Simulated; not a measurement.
# Bands by layer and vacuum level of bilayer CuF2, part 3 of 3

How far below the vacuum do the levels of bilayer CuF2 lie, and where along the normal do they sit?

DFT, PBEsol+U, plane-wave PAW, default files, scalar-relativistic.

So far, gap on the k-mesh (eV): step 3 (relaxation) 0.753.

### Step 4. Bands by layer (continued)

Regions along c: top from 10.2 to 15.1 Å, middle from 8.4 to 10.2 Å. The middle region lies between layers and holds no atom.

States with weight above 0.08 nearest the zero at M of the zone, within the window kept, -7.6 to 1.8 eV (levels that the program groups as degenerate share a row):

```tsv
E (eV)	weight, total	weight, top	weight, middle	spin
-1.57	2.00	0.13	0.09	down
-1.57	2.00	1.78	0.09	up
-1.33	2.00	0.13	0.07	up
-1.33	2.00	1.79	0.07	down
-0.98	1.00	0.00	0.01	down
-0.98	1.00	0.99	0.01	up
-0.88	1.00	0.00	0.01	up
-0.88	1.00	0.99	0.01	down
0.00	1.00	0.00	0.00	down
0.00	1.00	1.00	0.00	up
```

States with weight above 0.08 nearest the zero at Γ of the zone, within the window kept, -7.6 to 1.8 eV (levels that the program groups as degenerate share a row):

```tsv
E (eV)	weight, total	weight, top	weight, middle	spin
-1.99	1.00	0.24	0.06	down
-1.99	1.00	0.70	0.06	up
-1.80	1.00	0.24	0.04	up
-1.80	1.00	0.71	0.04	down
-1.72	2.00	0.01	0.02	down
-1.72	2.00	1.97	0.02	up
-1.58	2.00	0.01	0.02	up
-1.58	2.00	1.97	0.02	down
0.75	1.00	0.00	0.00	up
0.75	1.00	1.00	0.00	down
```

The largest force component on a free atom is 0.023 eV/Å, so the atoms are at rest for these settings too.

### Step 5. Other settings: crystal.symmetry = {"detect": false} and accuracy = "high"

This step: DFT, PBEsol+U, plane-wave PAW, default files, scalar-relativistic; changed: crystal.symmetry = {"detect": false}, accuracy = "high".

Some settings are changed to see whether the read-outs move.

The input, input.yaml:

```yaml
crystal:
  lattice:
    - [3.747011, 0.0, 0.0]
    - [0.0, 3.747011, 0.0]
    - [0.0, 0.0, 18.607305]
  atoms:
    - { symbol: Cu, position: [0.0, 0.0, 0.591799737], spin: 0.6 }
    - { symbol: F, position: [0.0, 0.5, 0.5921986972] }
    - { symbol: F, position: [0.5, 0.0, 0.5921986972] }
    - { symbol: Cu, position: [0.0, 0.0, 0.4081998417], spin: -0.6 }
    - { symbol: F, position: [0.0, 0.5, 0.4078015134] }
    - { symbol: F, position: [0.5, 0.0, 0.4078015134] }
  symmetry: { detect: false }
magnetization:
  spin_polarized: true
kpoints:
  mp_grid: { grid: [10, 10, 1] }
scf:
  occupations: { method: fermi_dirac, width: 0.05 }
  n_extra_bands: 8
hamiltonian:
  xc: pbesol
  pseudopotentials: { kind: paw }
  hubbard: [{ species: Cu, l: d, u_eff: 6 }]
output:
  forces: true
  write_potential: true
  volumetric_format: []
  dos:
    projected: true
    de: 0.05
    e_range: [-30, 12]
    method: { smearing: { sigma: 0.15, scheme: gaussian } }
accuracy: high
```

Launch:

```sh
$ dft run input.yaml --threads 4 --pin off --max-ram 8192MiB --backend cpu --events-out ev --progress --plain --runs-dir out
```

Numbers of over 12 decimals in the logs are rounded to 6 here.

What it wrote:

```text
[...]
Crystal: 6 atoms, lattice volume = 261.248 Å³
Basis set: ecut = 420 eV, 5087 PW (Γ), exchange–correlation on 60×60×288 points (8 copies of the dense FFT grid, shifted against one another)
Bands: 41, of which v1, the nominal top of the filled ones, is band 33 counted from 1 (32 counted from 0)
Symmetry: 1 space group operations
k-points: 52 of 100 (time reversal used)
[...]
Starting moments: Σ|m| = 1.2 μB on 2 of 6 sites
[...]
SCF iter   1: F=—  HF=-16377.491889 eV  |F-HF|=—  |Δ(HF+E_count)|=         —  Δρ=4.87e-2 (↑4.87e-2 ↓4.87e-2)  dr2=1.99e1  dr2_m=1.55e-1  M=-0.000 μB ∫|m|=0.994 μB  β_m=0.30  ethr=3.10e-3  ⟨swp⟩=6.2  Hψ=17118  notcnv=0  defer=20
[...]
SCF iter  19: F=-16374.021330 eV  HF=-16374.021330 eV  |F-HF|=2.07e-8  |Δ(HF+E_count)|=   4.07e-8  Δρ=2.30e-6 (↑2.30e-6 ↓1.95e-6)  dr2=1.75e-8  dr2_m=4.38e-9  M=-0.000 μB ∫|m|=2.078 μB  ethr=1.52e-10  ⟨swp⟩=7.0  Hψ=27042  notcnv=0
SCF 1 converged in 19 iterations: F = -16374.021330 eV  dr2 = 1.75e-8
[...]
SCF converged after 19 iterations
Magnetization: -0.0000 μB (33.0000 up, 33.0000 down)
Absolute magnetization: 2.0459 μB (∫|ρ↑−ρ↓|, with the PAW one-centre terms)
[...]
Per-site moments (μB) at R_I (Å): [(0.791662, 0.772827), (0.087130, 0.772827), (0.087130, 0.772827), (-0.791672, 0.772827), (-0.087126, 0.772827), (-0.087126, 0.772827)]
Free energy (F): -16374.021330 eV
[...]
Internal energy: -16374.021318 eV  (E = F + TS)
E sigma→0 (E₀):  -16374.021324 eV
Entropy (-TS):   -0.000012 eV (-0.002 meV/atom)
Fermi energy:    -3.305193 eV
[...]
--- Forces (eV/Å), atoms counted from 1 ---
  atom   1  Cu    -0.00000006    -0.00000005     0.00840269
  atom   2  F      0.00000003    -0.00000002     0.02299914
  atom   3  F     -0.00000001     0.00000003     0.02299916
  atom   4  Cu    -0.00000005    -0.00000005    -0.00838673
  atom   5  F      0.00000003    -0.00000000    -0.02300801
  atom   6  F     -0.00000000     0.00000004    -0.02300804
  max |Σ_I F_I| component: 1.79e-6 eV/Å
--- Band table (eV; the first three rows and the last of 104) ---
  k-point 0 ↑: bands = [... 29 lower, -5.3958, -5.3958, -5.2623, -5.2623, -2.9257, 0.0832, 1.3499, 2.6087, ... 4 higher]
  k-point 1 ↑: bands = [... 29 lower, -5.4401, -5.3714, -5.3605, -5.2350, -2.7899, 0.2772, 1.5090, 2.6790, ... 4 higher]
  k-point 2 ↑: bands = [... 29 lower, -5.5326, -5.3573, -5.3069, -5.1627, -2.5168, 0.8148, 1.9526, 2.8742, ... 4 higher]
  k-point 51 ↓: bands = [... 29 lower, -5.0069, -4.6616, -4.5564, -3.6792, -0.2332, 2.9598, 4.9249, 5.2465, ... 4 higher]
Occupation matrices written to <dir>
```

It took 42 s on 4 threads of Arm Neoverse V2, shared host; peak memory 1.2 GiB.

This step gave:

* absolute magnetization: 2.046 μB
* symmetry operations: 1
* gap on the k-mesh: 0.7532 eV
* ionisation potential, upper face: 6.789 eV
* ionisation potential, lower face: 6.789 eV

The DOS has structure finer than the step of the table below, so its rows give means over 1 eV, whole bins alone (the curve runs from -23.7 to 8.80 eV). Peaks (eV: height): total -21.3: 12.9, -5.2: 12.2, -4.1: 7.49, -1.6: 15.0; F 2p -4.2: 4.68, -1.6: 13.5; Cu 3d -5.2: 10.5, -4.0: 2.75, -3.4: 2.72; Cu 4s 5.3: 0.881, 5.7: 0.848, 6.3: 1.13, 7.6: 0.681; Cu 4p* 6.6: 2.09, 7.3: 2.33, 8.0: 1.82.

* holds the states left over by the projection beside any projected weight of its own. The DOS by E, zero at the valence-band maximum; means over each step; values in states/eV/cell:

```tsv
E (eV)	total	F 2p	Cu 3d	Cu 4s	Cu 4p*	F 2s
-23	0	0	0	0	0	0
-22	1.76	0.00122	0.0425	0.169	3.1e-4	1.54
-21	6.24	0.00782	0.136	0.130	0.00244	5.95
-20	5.5e-4	0	2.3e-5	0	0	5.3e-4
-19	0	0	0	0	0	0
-18	0	0	0	0	0	0
-17	0	0	0	0	0	0
-16	0	0	0	0	0	0
-15	0	0	0	0	0	0
-14	0	0	0	0	0	0
-13	0	0	0	0	0	0
-12	0	0	0	0	0	0
-11	0	0	0	0	0	0
-10	0	0	0	0	0	0
-9	0.0406	0.0100	0.0304	6.1e-5	6.7e-5	1.0e-4
-8	1.36	0.388	0.931	0.0213	0.00545	0.0155
-7	1.33	0.589	0.653	0.0610	0.00927	0.0210
-6	6.83	1.70	5.00	0.0660	0.0290	0.0365
-5	8.74	1.60	7.08	0.0102	0.0306	0.0270
-4	4.88	2.60	2.01	0.197	0.0611	0.00764
-3	2.92	1.84	0.907	0.113	0.0445	0.0152
-2	10.8	9.62	1.04	0.0608	0.0960	0.0270
-1	4.86	4.36	0.457	0.00601	0.0263	0.00734
0	0.190	0.142	0.0453	1.2e-4	0.00159	5.4e-4
1	0.540	0.0456	0.457	0.00799	0.00735	0.0223
2	0.985	0.174	0.737	0.0276	0.0140	0.0327
3	0.463	0.146	0.306	0.00200	0.00461	0.00440
4	0.253	0.0145	0.0101	0.182	0.0131	0.0332
5	0.686	0.0561	0.00974	0.486	0.0675	0.0669
6	1.71	0.155	0.0199	0.850	0.608	0.0736
7	2.61	0.110	0.0107	0.557	1.90	0.0338
8	2.18	0.0840	0.00688	0.435	1.64	0.0207
```

Side by side:

```tsv
quantity	this run	base run	difference
ionisation potential, upper face (eV)	6.7893	6.7895	-2.0e-4
gap on the k-mesh (eV)	0.75324	0.75339	-1.4e-4
```

The ionisation potential, upper vacuum level less the lowest empty level (Kohn–Sham affinity) and gap on the k-mesh move by 0.00 eV at most against the base run, and the converged energy is the same to the last digits.

### Step 6. Summary of results

- ionisation potential: 6.79 eV
- electron affinity (Kohn–Sham): 6.04 eV
- Cu 3d centre of the filled part above −10 eV, from the plotted curve, layer 1: -5.01 eV

What this shows: The valence top of bilayer CuF2 lies 6.79 eV below the vacuum and the lowest empty level 6.04 eV. At 21.2 eV the valence spectrum has its highest listed peaks within 10.8 eV at 1.6 eV (F 2p), 4.2 eV (F 2p) and 5.3 eV (Cu 3d). At 1486.7 eV the valence spectrum has its highest listed peaks within 13 eV at 1.6 eV (F 2p), 3.5 eV (Cu 3d), 4.1 eV (Cu 3d) and 5.3 eV (Cu 3d), and the deeper F 2s line at 21.3 eV is higher still. The shell named is the one with most of the intensity, cross sections included, not always the one with most states there. In the main run, from 1486.7 eV towards hard X-rays the F 2s share grows by 38 points, as its cross section falls more slowly with photon energy than those of the shells it gains on. The state is magnetic, reached from one typed start; no other magnetic start was tried. The structure comes from a computed Materials Project entry, not from a measurement. The in-plane lattice is the parent's, not this functional's own, and band edges are sensitive to such strain. The affinity uses the Kohn–Sham gap, which is too small, so the true affinity is lower and the true ionisation potential usually higher.

[Logs are printed without paths, hosts, clocks, repeated set-up lines and the standing remarks that a program may print on its own settings, such as how far it seeks lower states.]

[Hosts, paths, dates, database ids (printed as entryN), source tags and the programs' standing remarks are cut or masked in the printed files.]

[Maps of the electrostatic potential energy from the program leave out the sawtooth potential of an applied field or a dipole correction, so their vacuum need not be flat; work functions include it.]
